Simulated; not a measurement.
**Li3VO4 (Pmn2_1): H_O, q = 0**

Wanted: the geometry of H_O at charge 0 in Li3VO4 (Pmn2_1), and the states that it brings. We take a cell of 64 host atoms with 1 O taken out and 1 H put in.

Program: an electronic-structure code. Level of theory: plane-wave PAW DFT, PBEsol; relaxation and single points of a defect supercell. Results are calculated unless marked as measured.

**1. Set-up**

The cell holds 64 atoms: 24 Li, 8 V, 31 O and 1 H. Cell: a = 9.648 Å, b = 9.648 Å, c = 9.648 Å, α = 98.7°, β = 111.7°, γ = 118.7°. It derives from Li3VO4 (space group Pmn2_1). Nearest the centre at fractional (0.645, 0.668, 0.702): H52 at 0.00 Å, V32 at 1.72 Å, Li10 at 1.96 Å, Li16 at 1.98 Å, Li24 at 1.98 Å, O61 at 2.77 Å, O56 at 2.82 Å, O47 at 2.83 Å.

Screening for the image-charge correction: ε∞ = (3.25, 3.13, 3.33), ε0 = (6.65, 6.29, 7.70), from a response run on this crystal (DFPT, PBEsol) at that run's own cell.

The cell's shortest repeat is 9.6 Å.

The total moment is held at 1 μB.

**2. Relaxation, PBEsol**

Each atom starts 0.05 Å or so off its site in a random direction. Forces are taken at one point at (¼, ¼, ¼). The electron count is odd, so at least one spin is unpaired; this run locks the moment at 1 μB.

File q0_M1.relax/input.yaml:

```yaml
crystal:
  lattice:
    - [-6.28601216, 5.41796067, 4.92165736]
    - [6.28601216, -5.41796067, 4.92165736]
    - [6.28601216, 5.41796067, -4.92165736]
  atoms:
    - { symbol: Li, position: [0.33914451, 0.12883353, 0.45779915] }
    - { symbol: Li, position: [0.33914451, 0.62883353, 0.95779915] }
    - { symbol: Li, position: [0.83914451, 0.12883353, 0.95779915] }
    - { symbol: Li, position: [0.83914451, 0.62883353, 0.45779915] }
    - { symbol: Li, position: [0.42103438, 0.38134536, 0.29220085] }
    - { symbol: Li, position: [0.42103438, 0.88134536, 0.79220085] }
    - { symbol: Li, position: [0.92103438, 0.38134536, 0.79220085] }
    - { symbol: Li, position: [0.92103438, 0.88134536, 0.29220085] }
    - { symbol: Li, position: [0.42103438, 0.12883353, 0.03968902] }
    - { symbol: Li, position: [0.42103438, 0.62883353, 0.53968902] }
    - { symbol: Li, position: [0.92103438, 0.12883353, 0.53968902] }
    - { symbol: Li, position: [0.92103438, 0.62883353, 0.03968902] }
    - { symbol: Li, position: [0.33914451, 0.38134536, 0.71031098] }
    - { symbol: Li, position: [0.33914451, 0.88134536, 0.21031098] }
    - { symbol: Li, position: [0.83914451, 0.38134536, 0.21031098] }
    - { symbol: Li, position: [0.83914451, 0.88134536, 0.71031098] }
    - { symbol: Li, position: [0.08861835, 0.25533765, 0.33328069] }
    - { symbol: Li, position: [0.08861835, 0.75533765, 0.83328069] }
    - { symbol: Li, position: [0.58861835, 0.25533765, 0.83328069] }
    - { symbol: Li, position: [0.58861835, 0.75533765, 0.33328069] }
    - { symbol: Li, position: [0.17205696, 0.25533765, 0.91671931] }
    - { symbol: Li, position: [0.17205696, 0.75533765, 0.41671931] }
    - { symbol: Li, position: [0.67205696, 0.25533765, 0.41671931] }
    - { symbol: Li, position: [0.67205696, 0.75533765, 0.91671931] }
    - { symbol: V, position: [0.08546854, 0.00052658, 0.08494196] }
    - { symbol: V, position: [0.08546854, 0.50052658, 0.58494196] }
    - { symbol: V, position: [0.58546854, 0.00052658, 0.58494196] }
    - { symbol: V, position: [0.58546854, 0.50052658, 0.08494196] }
    - { symbol: V, position: [0.16558462, 0.00052658, 0.66505804] }
    - { symbol: V, position: [0.16558462, 0.50052658, 0.16505804] }
    - { symbol: V, position: [0.66558462, 0.00052658, 0.16505804] }
    - { symbol: V, position: [0.66558462, 0.50052658, 0.66505804] }
    - { symbol: O, position: [0.21519257, 0.1676592, 0.27234663] }
    - { symbol: O, position: [0.21519257, 0.6676592, 0.77234663] }
    - { symbol: O, position: [0.71519257, 0.1676592, 0.77234663] }
    - { symbol: O, position: [0.71519257, 0.6676592, 0.27234663] }
    - { symbol: O, position: [0.41314872, 0.32682811, 0.08632061] }
    - { symbol: O, position: [0.41314872, 0.82682811, 0.58632061] }
    - { symbol: O, position: [0.91314872, 0.32682811, 0.58632061] }
    - { symbol: O, position: [0.91314872, 0.82682811, 0.08632061] }
    - { symbol: O, position: [0.21519257, 0.44284594, 0.54753337] }
    - { symbol: O, position: [0.21519257, 0.94284594, 0.04753337] }
    - { symbol: O, position: [0.71519257, 0.44284594, 0.04753337] }
    - { symbol: O, position: [0.71519257, 0.94284594, 0.54753337] }
    - { symbol: O, position: [0.14531257, 0.44284594, 0.97765337] }
    - { symbol: O, position: [0.14531257, 0.94284594, 0.47765337] }
    - { symbol: O, position: [0.64531257, 0.44284594, 0.47765337] }
    - { symbol: O, position: [0.64531257, 0.94284594, 0.97765337] }
    - { symbol: O, position: [0.14531257, 0.1676592, 0.70246663] }
    - { symbol: O, position: [0.14531257, 0.6676592, 0.20246663] }
    - { symbol: O, position: [0.64531257, 0.1676592, 0.20246663] }
    - { symbol: H, position: [0.64531257, 0.6676592, 0.70246663] }
    - { symbol: O, position: [0.37002561, 0.05452162, 0.81550399] }
    - { symbol: O, position: [0.37002561, 0.55452162, 0.31550399] }
    - { symbol: O, position: [0.87002561, 0.05452162, 0.31550399] }
    - { symbol: O, position: [0.87002561, 0.55452162, 0.81550399] }
    - { symbol: O, position: [0.48901763, 0.05452162, 0.43449601] }
    - { symbol: O, position: [0.48901763, 0.55452162, 0.93449601] }
    - { symbol: O, position: [0.98901763, 0.05452162, 0.93449601] }
    - { symbol: O, position: [0.98901763, 0.55452162, 0.43449601] }
    - { symbol: O, position: [0.49050749, 0.32682811, 0.66367939] }
    - { symbol: O, position: [0.49050749, 0.82682811, 0.16367939] }
    - { symbol: O, position: [0.99050749, 0.32682811, 0.16367939] }
    - { symbol: O, position: [0.99050749, 0.82682811, 0.66367939] }
  host:
    repeats: [1, 1, 1]
    atoms:
      - { symbol: Li, position: [0.33914451, 0.12883353, 0.45779915] }
      - { symbol: Li, position: [0.33914451, 0.62883353, 0.95779915] }
      # ... 62 more atoms of the perfect host
basis:
  ecutwfc: 420
  xc_grid: 2
hamiltonian:
  xc: pbesol
kpoints:
  mp_grid: { grid: [1, 1, 1], shift: [0.25, 0.25, 0.25] }
magnetization:
  spin_polarized: true
  initial_magnetization: 1
  spin_locking: { lock_magnetization: hard }
scf:
  occupations: { method: fixed }
  max_iter: 80
output:
  forces: true
  charged_corrections:
    epsilon: [3.25, 3.13, 3.33]
    static_epsilon: [6.65, 6.29, 7.7]
    defect_position: [0.645313, 0.667659, 0.702467]
relax:
  f_tol: 0.02
  max_steps: 80
  random_displacement: { amplitude: 0.05, seed: 4823 }
checkpoint:
  write: "../q0_M1.relax.run"
  compress: false
  write_wavefunctions: true
  write_every: 100000
```

Command:

```sh
> dft run input.yaml --threads 4 --pin off --max-ram 7536MiB --backend cpu --events-out ev --progress --plain --runs-dir out
```

Numbers of over 12 decimals in the logs are rounded to 6 here.

Log:

```text
[... repeated set-up lines and file paths are left out, and long positions are rounded to six places ...]
Engine: dft, aarch64-unknown-linux-gnu
Pseudopotentials: kind: paw
Pseudopotential: Li, paw, valence charge 3, recommended cutoff 420 eV (normal), Li.paw
Pseudopotential: V, paw, valence charge 13, recommended cutoff 420 eV (normal), V.paw
Pseudopotential: O, paw, valence charge 6, recommended cutoff 420 eV (normal), O.paw
Pseudopotential: H, paw, valence charge 1, recommended cutoff 420 eV (normal), H.paw
Functional definition: PBEsol
  exchange = pbesol_x
  correlation = pbesol_c
Crystal: 64 atoms, lattice volume = 670.475 Å³
Basis set: ecut = 420 eV, 13091 PW (Γ), exchange–correlation on 144×144×144 points (8 copies of the dense FFT grid, shifted against one another)
Bands: 246, of which v1, the nominal top of the filled ones, is band 182 counted from 1 (181 counted from 0)
Symmetry: 1 space group operations
k-points: 1
Non-local potential: Li, projectors of the file, l = 0: 3, l = 1: 2, l = 2: 1
Non-local potential: V, projectors of the file, l = 0: 3, l = 1: 2, l = 2: 3, l = 3: 1
Non-local potential: O, projectors of the file, l = 0: 2, l = 1: 2, l = 2: 1
Non-local potential: H, projectors of the file, l = 0: 2, l = 1: 1
PAW form: soft (Blöchl's): semilocal exchange-correlation on the pseudo side does not see the compensation charge
PAW frozen core: V, regenerated for the run's functional, and the local potential with it (the file was generated under x = pbe(κ = 0.804, μ = 0.219515), c = pbe(β = 0.066725))
PAW frozen core: O, regenerated for the run's functional, and the local potential with it (the file was generated under x = pbe(κ = 0.804, μ = 0.219515), c = pbe(β = 0.066725))
PAW one-centre angular grid: Li, 110 points (default); XC on 64 Gauss nodes
PAW one-centre angular grid: V, 590 points (default); XC on 64 Gauss nodes
PAW one-centre angular grid: O, 110 points (default); XC on 64 Gauss nodes
PAW one-centre angular grid: H, 110 points (default); XC on 64 Gauss nodes
Initial density: superposition of atomic densities (chi_scale 0.1, normalization cell, long waves kept (reshape's long-wave potential 0.26 eV rms))
Starting moments: Σ|m| = 1 μB on 64 of 64 sites
Initial wavefunctions: pseudopotential atomic-orbital guess
Functional: x = pbesol(κ = 0.804, μ = 0.123457), c = pbesol(β = 0.046)
SCF iter   1: F=—  HF=-45436.744948 eV  |F-HF|=—  |Δ(HF+E_count)|=         —  Δρ=5.57e-2 (↑5.57e-2 ↓5.00e-2)  dr2=9.85e1  dr2_m=4.75e-1  M=1.000 μB ∫|m|=1.062 μB  β_m=0.30  ethr=3.10e-3  ⟨swp⟩=4.0  Hψ=1258  notcnv=0  defer=116
preconditioner: auto → Resta (q_TF=auto, 2.463 Å⁻¹)  ε∞=5.0  [insulator: Δε(μ)=0.168 eV  Ē_g=11.393 eV  n_scr=170 (ndim 8)  ℏωp=22.7 eV  f_vac=0.000  ε∞_Penn≈5.0]
spin=Collinear: Resta preconditioning applied to the charge; magnetization (m = ρ↑ − ρ↓) channel mixes plain (no charge-response kernel on spin).
SCF iter   2: F=—  HF=-45427.631241 eV  |F-HF|=—  |Δ(HF+E_count)|=    9.11e0  Δρ=3.09e-2 (↑2.68e-2 ↓3.09e-2)  dr2=2.20e1  dr2_m=1.73e-1  M=1.000 μB ∫|m|=1.037 μB  β_m=0.28  ethr=3.10e-3  ⟨swp⟩=3.0  Hψ=936  notcnv=0  defer=97
SCF iter   3: F=—  HF=-45425.121630 eV  |F-HF|=—  |Δ(HF+E_count)|=    2.51e0  Δρ=1.71e-2 (↑1.71e-2 ↓1.69e-2)  dr2=7.20e0  dr2_m=2.43e-1  M=1.000 μB ∫|m|=1.055 μB  β_m=0.36  ethr=3.10e-3  ⟨swp⟩=2.0  Hψ=777  notcnv=0  defer=118
SCF iter   4: F=—  HF=-45424.527472 eV  |F-HF|=—  |Δ(HF+E_count)|=   5.94e-1  Δρ=9.09e-3 (↑9.09e-3 ↓8.95e-3)  dr2=2.48e0  dr2_m=1.77e-2  M=1.000 μB ∫|m|=1.093 μB  β_m=0.46  ethr=1.98e-3  ⟨swp⟩=2.5  Hψ=802  notcnv=0  defer=121
SCF iter   5: F=—  HF=-45424.492838 eV  |F-HF|=—  |Δ(HF+E_count)|=   3.46e-2  Δρ=5.64e-3 (↑5.64e-3 ↓5.03e-3)  dr2=9.11e-1  dr2_m=2.46e-3  M=1.000 μB ∫|m|=1.128 μB  β_m=0.42  ethr=6.82e-4  ⟨swp⟩=3.0  Hψ=1262  notcnv=0  defer=116
SCF iter   6: F=—  HF=-45424.447777 eV  |F-HF|=—  |Δ(HF+E_count)|=   4.51e-2  Δρ=2.10e-3 (↑2.10e-3 ↓1.67e-3)  dr2=9.12e-2  dr2_m=4.02e-3  M=1.000 μB ∫|m|=1.136 μB  β_m=0.57  ethr=2.51e-4  ⟨swp⟩=3.5  Hψ=895  notcnv=0  defer=121
SCF iter   7: F=—  HF=-45424.488377 eV  |F-HF|=—  |Δ(HF+E_count)|=   4.06e-2  Δρ=1.38e-3 (↑1.38e-3 ↓1.16e-3)  dr2=4.00e-2  dr2_m=1.40e-3  M=1.000 μB ∫|m|=1.146 μB  β_m=0.54  ethr=2.51e-5  ⟨swp⟩=2.0  Hψ=584  notcnv=0  defer=125
SCF iter   8: F=—  HF=-45424.495299 eV  |F-HF|=—  |Δ(HF+E_count)|=   6.92e-3  Δρ=9.22e-4 (↑9.22e-4 ↓6.03e-4)  dr2=1.64e-2  dr2_m=6.56e-4  M=1.000 μB ∫|m|=1.149 μB  β_m=0.47  ethr=1.10e-5  ⟨swp⟩=2.5  Hψ=585  notcnv=0  defer=125
SCF iter   9: F=—  HF=-45424.496070 eV  |F-HF|=—  |Δ(HF+E_count)|=   7.71e-4  Δρ=3.17e-4 (↑3.17e-4 ↓3.03e-4)  dr2=3.17e-3  dr2_m=1.58e-5  M=1.000 μB ∫|m|=1.152 μB  β_m=0.60  ethr=4.52e-6  ⟨swp⟩=2.0  Hψ=614  notcnv=0  defer=125
SCF iter  10: F=—  HF=-45424.496623 eV  |F-HF|=—  |Δ(HF+E_count)|=   5.52e-4  Δρ=1.58e-4 (↑1.58e-4 ↓1.15e-4)  dr2=5.28e-4  dr2_m=1.01e-5  M=1.000 μB ∫|m|=1.153 μB  β_m=0.57  ethr=8.72e-7  ⟨swp⟩=2.0  Hψ=752  notcnv=0  defer=122
SCF iter  11: F=—  HF=-45424.496695 eV  |F-HF|=—  |Δ(HF+E_count)|=   7.20e-5  Δρ=8.12e-5 (↑8.12e-5 ↓8.04e-5)  dr2=1.94e-4  dr2_m=1.27e-6  M=1.000 μB ∫|m|=1.153 μB  β_m=0.50  ethr=1.45e-7  ⟨swp⟩=2.0  Hψ=713  notcnv=0  defer=117
SCF iter  12: F=—  HF=-45424.496706 eV  |F-HF|=—  |Δ(HF+E_count)|=   1.16e-5  Δρ=4.92e-5 (↑4.92e-5 ↓4.33e-5)  dr2=6.85e-5  dr2_m=1.02e-6  M=1.000 μB ∫|m|=1.153 μB  β_m=0.47  ethr=5.36e-8  ⟨swp⟩=2.0  Hψ=686  notcnv=0  defer=117
SCF iter  13: F=—  HF=-45424.496719 eV  |F-HF|=—  |Δ(HF+E_count)|=   1.28e-5  Δρ=2.19e-5 (↑2.19e-5 ↓1.47e-5)  dr2=9.20e-6  dr2_m=4.90e-7  M=1.000 μB ∫|m|=1.154 μB  β_m=0.54  ethr=2.75e-9  ⟨swp⟩=2.0  Hψ=1248  notcnv=0
SCF iter  14: F=-45424.496723 eV  HF=-45424.496725 eV  |F-HF|=2.16e-6  |Δ(HF+E_count)|=   6.04e-6  Δρ=1.29e-5 (↑1.29e-5 ↓1.23e-5)  dr2=5.05e-6  dr2_m=4.34e-8  M=1.000 μB ∫|m|=1.154 μB  ethr=2.54e-9  ⟨swp⟩=3.0  Hψ=1086  notcnv=0
SCF 1 converged in 14 iterations: F = -45424.496723 eV  dr2 = 5.05e-6
  greatest PAW one-centre occupation: 1.000 electrons in one spin orbital (limit 2), on the Li atom at site 13 (counted from 0), in its partial waves of l = 0
relax step   1: F+E_penalty+E_count = -45424.49672312 eV  Δ(F+E_penalty+E_count) = +0.000e0 eV  max|allowed force component| = 3.263e0 eV/Å  Δτ_max = 0.0000 Å  (14 SCF iters, dr2 threshold 1.00e-5 eV, accepted)
[... the SCF cycles and remarks between the steps are left out from here to the last step ...]
relax step   2: F+E_penalty+E_count = -45425.28484107 eV  Δ(F+E_penalty+E_count) = -7.881e-1 eV  max|allowed force component| = 1.489e0 eV/Å  Δτ_max = 0.0700 Å  (8 SCF iters, dr2 threshold 1.00e-4 eV, accepted)
relax step   3: F+E_penalty+E_count = -45425.53663946 eV  Δ(F+E_penalty+E_count) = -2.518e-1 eV  max|allowed force component| = 3.984e-1 eV/Å  Δτ_max = 0.1924 Å  (8 SCF iters, dr2 threshold 1.00e-4 eV, accepted)
relax step   4: F+E_penalty+E_count = -45425.53286026 eV  Δ(F+E_penalty+E_count) = +3.779e-3 eV  max|allowed force component| = 6.455e-1 eV/Å  Δτ_max = 0.1972 Å  (9 SCF iters, dr2 threshold 1.14e-5 eV, rejected (line search))
relax step   5: F+E_penalty+E_count = -45425.59619777 eV  Δ(F+E_penalty+E_count) = -5.956e-2 eV  max|allowed force component| = 1.347e-1 eV/Å  Δτ_max = 0.0969 Å  (12 SCF iters, accepted)
relax step   6: F+E_penalty+E_count = -45425.60331841 eV  Δ(F+E_penalty+E_count) = -7.121e-3 eV  max|allowed force component| = 8.067e-2 eV/Å  Δτ_max = 0.0567 Å  (9 SCF iters, dr2 threshold 1.30e-6 eV, accepted)
relax step   7: F+E_penalty+E_count = -45425.60439010 eV  Δ(F+E_penalty+E_count) = -1.072e-3 eV  max|allowed force component| = 5.241e-2 eV/Å  Δτ_max = 0.0138 Å  (8 SCF iters, dr2 threshold 7.44e-7 eV, accepted)
relax step   8: F+E_penalty+E_count = -45425.60502791 eV  Δ(F+E_penalty+E_count) = -6.378e-4 eV  max|allowed force component| = 2.212e-2 eV/Å  Δτ_max = 0.0087 Å  (8 SCF iters, dr2 threshold 9.85e-7 eV, accepted)
SCF iter   1: F=—  HF=-45425.605392 eV  |F-HF|=—  |Δ(HF+E_count)|=         —  Δρ=2.45e-4 (↑2.45e-4 ↓1.02e-4)  dr2=3.10e-4  dr2_m=9.57e-5  M=1.000 μB ∫|m|=1.155 μB  β_m=0.30  ethr=8.48e-7  ⟨swp⟩=4.0  Hψ=860  notcnv=0  defer=124
SCF iter   2: F=—  HF=-45425.605394 eV  |F-HF|=—  |Δ(HF+E_count)|=   1.90e-6  Δρ=1.72e-4 (↑1.72e-4 ↓7.37e-5)  dr2=1.33e-4  dr2_m=5.03e-5  M=1.000 μB ∫|m|=1.155 μB  β_m=0.57  ethr=8.54e-8  ⟨swp⟩=2.0  Hψ=512  notcnv=0  defer=100
SCF iter   3: F=—  HF=-45425.605471 eV  |F-HF|=—  |Δ(HF+E_count)|=   7.72e-5  Δρ=1.30e-4 (↑1.30e-4 ↓7.71e-5)  dr2=3.22e-4  dr2_m=1.18e-5  M=1.000 μB ∫|m|=1.155 μB  β_m=0.45  ethr=3.67e-8  ⟨swp⟩=2.0  Hψ=742  notcnv=0  defer=100
SCF iter   4: F=—  HF=-45425.605433 eV  |F-HF|=—  |Δ(HF+E_count)|=   3.85e-5  Δρ=3.72e-5 (↑3.72e-5 ↓1.54e-5)  dr2=1.17e-5  dr2_m=2.24e-6  M=1.000 μB ∫|m|=1.155 μB  β_m=0.48  ethr=3.67e-8  ⟨swp⟩=2.0  Hψ=742  notcnv=0  defer=100
SCF iter   5: F=—  HF=-45425.605146 eV  |F-HF|=—  |Δ(HF+E_count)|=   2.87e-4  Δρ=2.08e-5 (↑2.08e-5 ↓9.46e-6)  dr2=2.57e-6  dr2_m=7.74e-7  M=1.000 μB ∫|m|=1.155 μB  β_m=0.68  ethr=3.21e-9  ⟨swp⟩=2.0  Hψ=742  notcnv=0  defer=99
SCF iter   6: F=—  HF=-45425.605147 eV  |F-HF|=—  |Δ(HF+E_count)|=   1.12e-6  Δρ=1.47e-5 (↑1.47e-5 ↓1.19e-5)  dr2=4.66e-6  dr2_m=1.37e-7  M=1.000 μB ∫|m|=1.155 μB  β_m=0.62  ethr=7.09e-10  ⟨swp⟩=2.0  Hψ=746  notcnv=0  defer=99
SCF iter   7: F=—  HF=-45425.605147 eV  |F-HF|=—  |Δ(HF+E_count)|=   3.73e-7  Δρ=5.61e-6 (↑5.61e-6 ↓5.03e-6)  dr2=6.55e-7  dr2_m=2.03e-8  M=1.000 μB ∫|m|=1.155 μB  β_m=0.60  ethr=7.09e-10  ⟨swp⟩=2.0  Hψ=745  notcnv=0  defer=99
SCF iter   8: F=-45425.605147 eV  HF=-45425.605147 eV  |F-HF|=1.69e-8  |Δ(HF+E_count)|=   5.28e-8  Δρ=1.44e-6 (↑1.44e-6 ↓1.31e-6)  dr2=4.12e-8  dr2_m=1.50e-9  M=1.000 μB ∫|m|=1.155 μB  ethr=2.75e-11  ⟨swp⟩=2.0  Hψ=1242  notcnv=0
SCF 9 converged in 8 iterations: F = -45425.605147 eV  dr2 = 4.12e-8
relax step   9: F+E_penalty+E_count = -45425.60514692 eV  Δ(F+E_penalty+E_count) = -1.190e-4 eV  max|allowed force component| = 4.657e-3 eV/Å  Δτ_max = 0.0048 Å  (8 SCF iters, accepted)
NSCF: frozen V_eff on 1 k-points
the band table was solved once a step of the walk had ended and its energy, with any forces and stress, was formed, with the checks that follow a solve (2023 applications of the Hamiltonian). They found nothing against the state; [...]
SCF converged after 8 iterations
Stability checked in part: among states of this total moment the steps that led to this state did not find it unstable. No probe was made; neither looks for a lower state of another moment (fixed_total_moment; see scf.lower_state_search)
Magnetization: 1.0000 μB (182.0000 up, 181.0000 down)
Absolute magnetization: 1.1572 μB (∫|ρ↑−ρ↓|, with the PAW one-centre terms)
Spin contamination: 0.0049 ħ² per cell (⟨S²⟩ above its minimum at these occupations)
Per-site moments (μB) at R_I (Å): [(0.000647336, 0.781664), (9.654998195530522e-6, 0.801919), (3.762989239532988e-6, 0.799794), [... 61 left out ...]
Free energy (F): -45425.605147 eV
Harris-Foulkes:  -45425.605147 eV  (|F-HF|=1.69e-8)
Internal energy: -45425.605147 eV  (E = F + TS)
E sigma→0 (E₀):  -45425.605147 eV
Fermi energy:    6.735870 (↑ 6.735870, ↓ 3.121780) eV
--- Per-component energies (eV) ---
  E_band       = -4919.950119
  E_kinetic    = 8671.336163
  E_local      = -29037.674717  (includes V_loc(G=0)·N_el)
  E_nonlocal   = 317.082388
  E_hartree    = 11317.867259
  E_xc         = -3568.084801
  E_vxc        = -4571.487192  (∫ρ·V_xc dr)
  E_paw        = -13865.527705  (= ΣΔE_a)
  E_vpaw       = -2935.014287  (= ΣTr[D̂ρ^β])
  E_aug_tail   = 0.077766  (compensation charges beyond the density's cutoff)
  E_ewald      = -19262.972858
  E_core_change = 2.291358  (= ΣΔE_core)
  E_smearing   = -0.000000  (= −TS)
  E_closure    = -0.000000  (closes the sum)
  Σ components = -45425.605147   (vs F -45425.605147, Δ=0.00e0)
--- Forces (eV/Å), atoms counted from 1 ---
  atom   1  Li    -0.00178029    -0.00023178    -0.00182356
  atom   2  Li     0.00025357     0.00022918    -0.00001492
  [... 7 atoms left out ...]
  atom  10  Li     0.00026635     0.00086042     0.00075268
  [... 2 atoms left out ...]
  atom  13  Li     0.00132613    -0.00106235    -0.00252021
  [... 2 atoms left out ...]
  atom  16  Li     0.00036221    -0.00074794     0.00055601
  [... 7 atoms left out ...]
  atom  24  Li     0.00025463    -0.00107790     0.00149415
  [... 7 atoms left out ...]
  atom  32  V     -0.00421728     0.00244772    -0.00095927
  [... 14 atoms left out ...]
  atom  47  O      0.00219898     0.00070373     0.00176020
  [... 4 atoms left out ...]
  atom  52  H     -0.00283833    -0.00160751     0.00247473
  [... 3 atoms left out ...]
  atom  56  O      0.00158380    -0.00439060    -0.00461876
  [... 4 atoms left out ...]
  atom  61  O      0.00133869     0.00206048     0.00465695
  [... 2 atoms left out ...]
  atom  64  O      0.00048465     0.00029025     0.00232650
  max |Σ_I F_I| component: 3.05e-5 eV/Å
--- Band table (eV) ---
  k-point 0 ↑: bands = ["-59.8850", "-59.8773", "-59.8737", "-59.8730", [... 238 left out ...] "13.5724", "13.6175", "13.6840", "13.8027"]
  k-point 0 ↓: bands = ["-59.8835", "-59.8743", "-59.8703", "-59.8650", [... 238 left out ...] "13.5817", "13.6351", "13.7014", "13.8150"]
--- Relaxed structure (9 steps of the walk, 8 accepted, 0 SCFs on fresh bases) ---
  F+E_penalty+E_count = -45425.60514692 eV   max|allowed force component| = 4.657e-3 eV/Å
  atoms:
    - { symbol: Li, position: [0.344478, 0.136285, 0.462968] }
    - { symbol: Li, position: [0.338833, 0.628866, 0.958145] }
    [... 7 atoms left out ...]
    - { symbol: Li, position: [0.409812, 0.623777, 0.532025] }
    [... 2 atoms left out ...]
    - { symbol: Li, position: [0.342396, 0.380664, 0.710169] }
    [... 2 atoms left out ...]
    - { symbol: Li, position: [0.858826, 0.898837, 0.710304] }
    [... 7 atoms left out ...]
    - { symbol: Li, position: [0.673780, 0.758161, 0.929942] }
    [... 7 atoms left out ...]
    - { symbol: V, position: [0.676445, 0.502798, 0.663866] }
    [... 14 atoms left out ...]
    - { symbol: O, position: [0.640358, 0.442275, 0.469537] }
    [... 4 atoms left out ...]
    - { symbol: H, position: [0.646994, 0.667094, 0.701997] }
    [... 3 atoms left out ...]
    - { symbol: O, position: [0.876871, 0.560231, 0.824911] }
    [... 4 atoms left out ...]
    - { symbol: O, position: [0.489324, 0.329648, 0.663612] }
    [... 2 atoms left out ...]
    - { symbol: O, position: [0.992995, 0.824614, 0.663624] }
```

It took 3.1 min on 4 threads of Arm Neoverse V1, shared host; peak memory 2.1 GiB.

(Part 1 of 2 ends here.)

[Logs are printed without paths, hosts, clocks, repeated set-up lines and the standing remarks that a program may print on its own settings, such as how far it seeks lower states.]

[Hosts, paths, dates, database ids (printed as entryN), source tags and the programs' standing remarks are cut or masked in the printed files.]

[A defect's name tells the site on which it was built; relaxed atoms can leave that site.]

[For some hosts the program warned that the k-mesh of the response run may be too coarse for force constants and the static dielectric constant; such warnings are not shown here.]
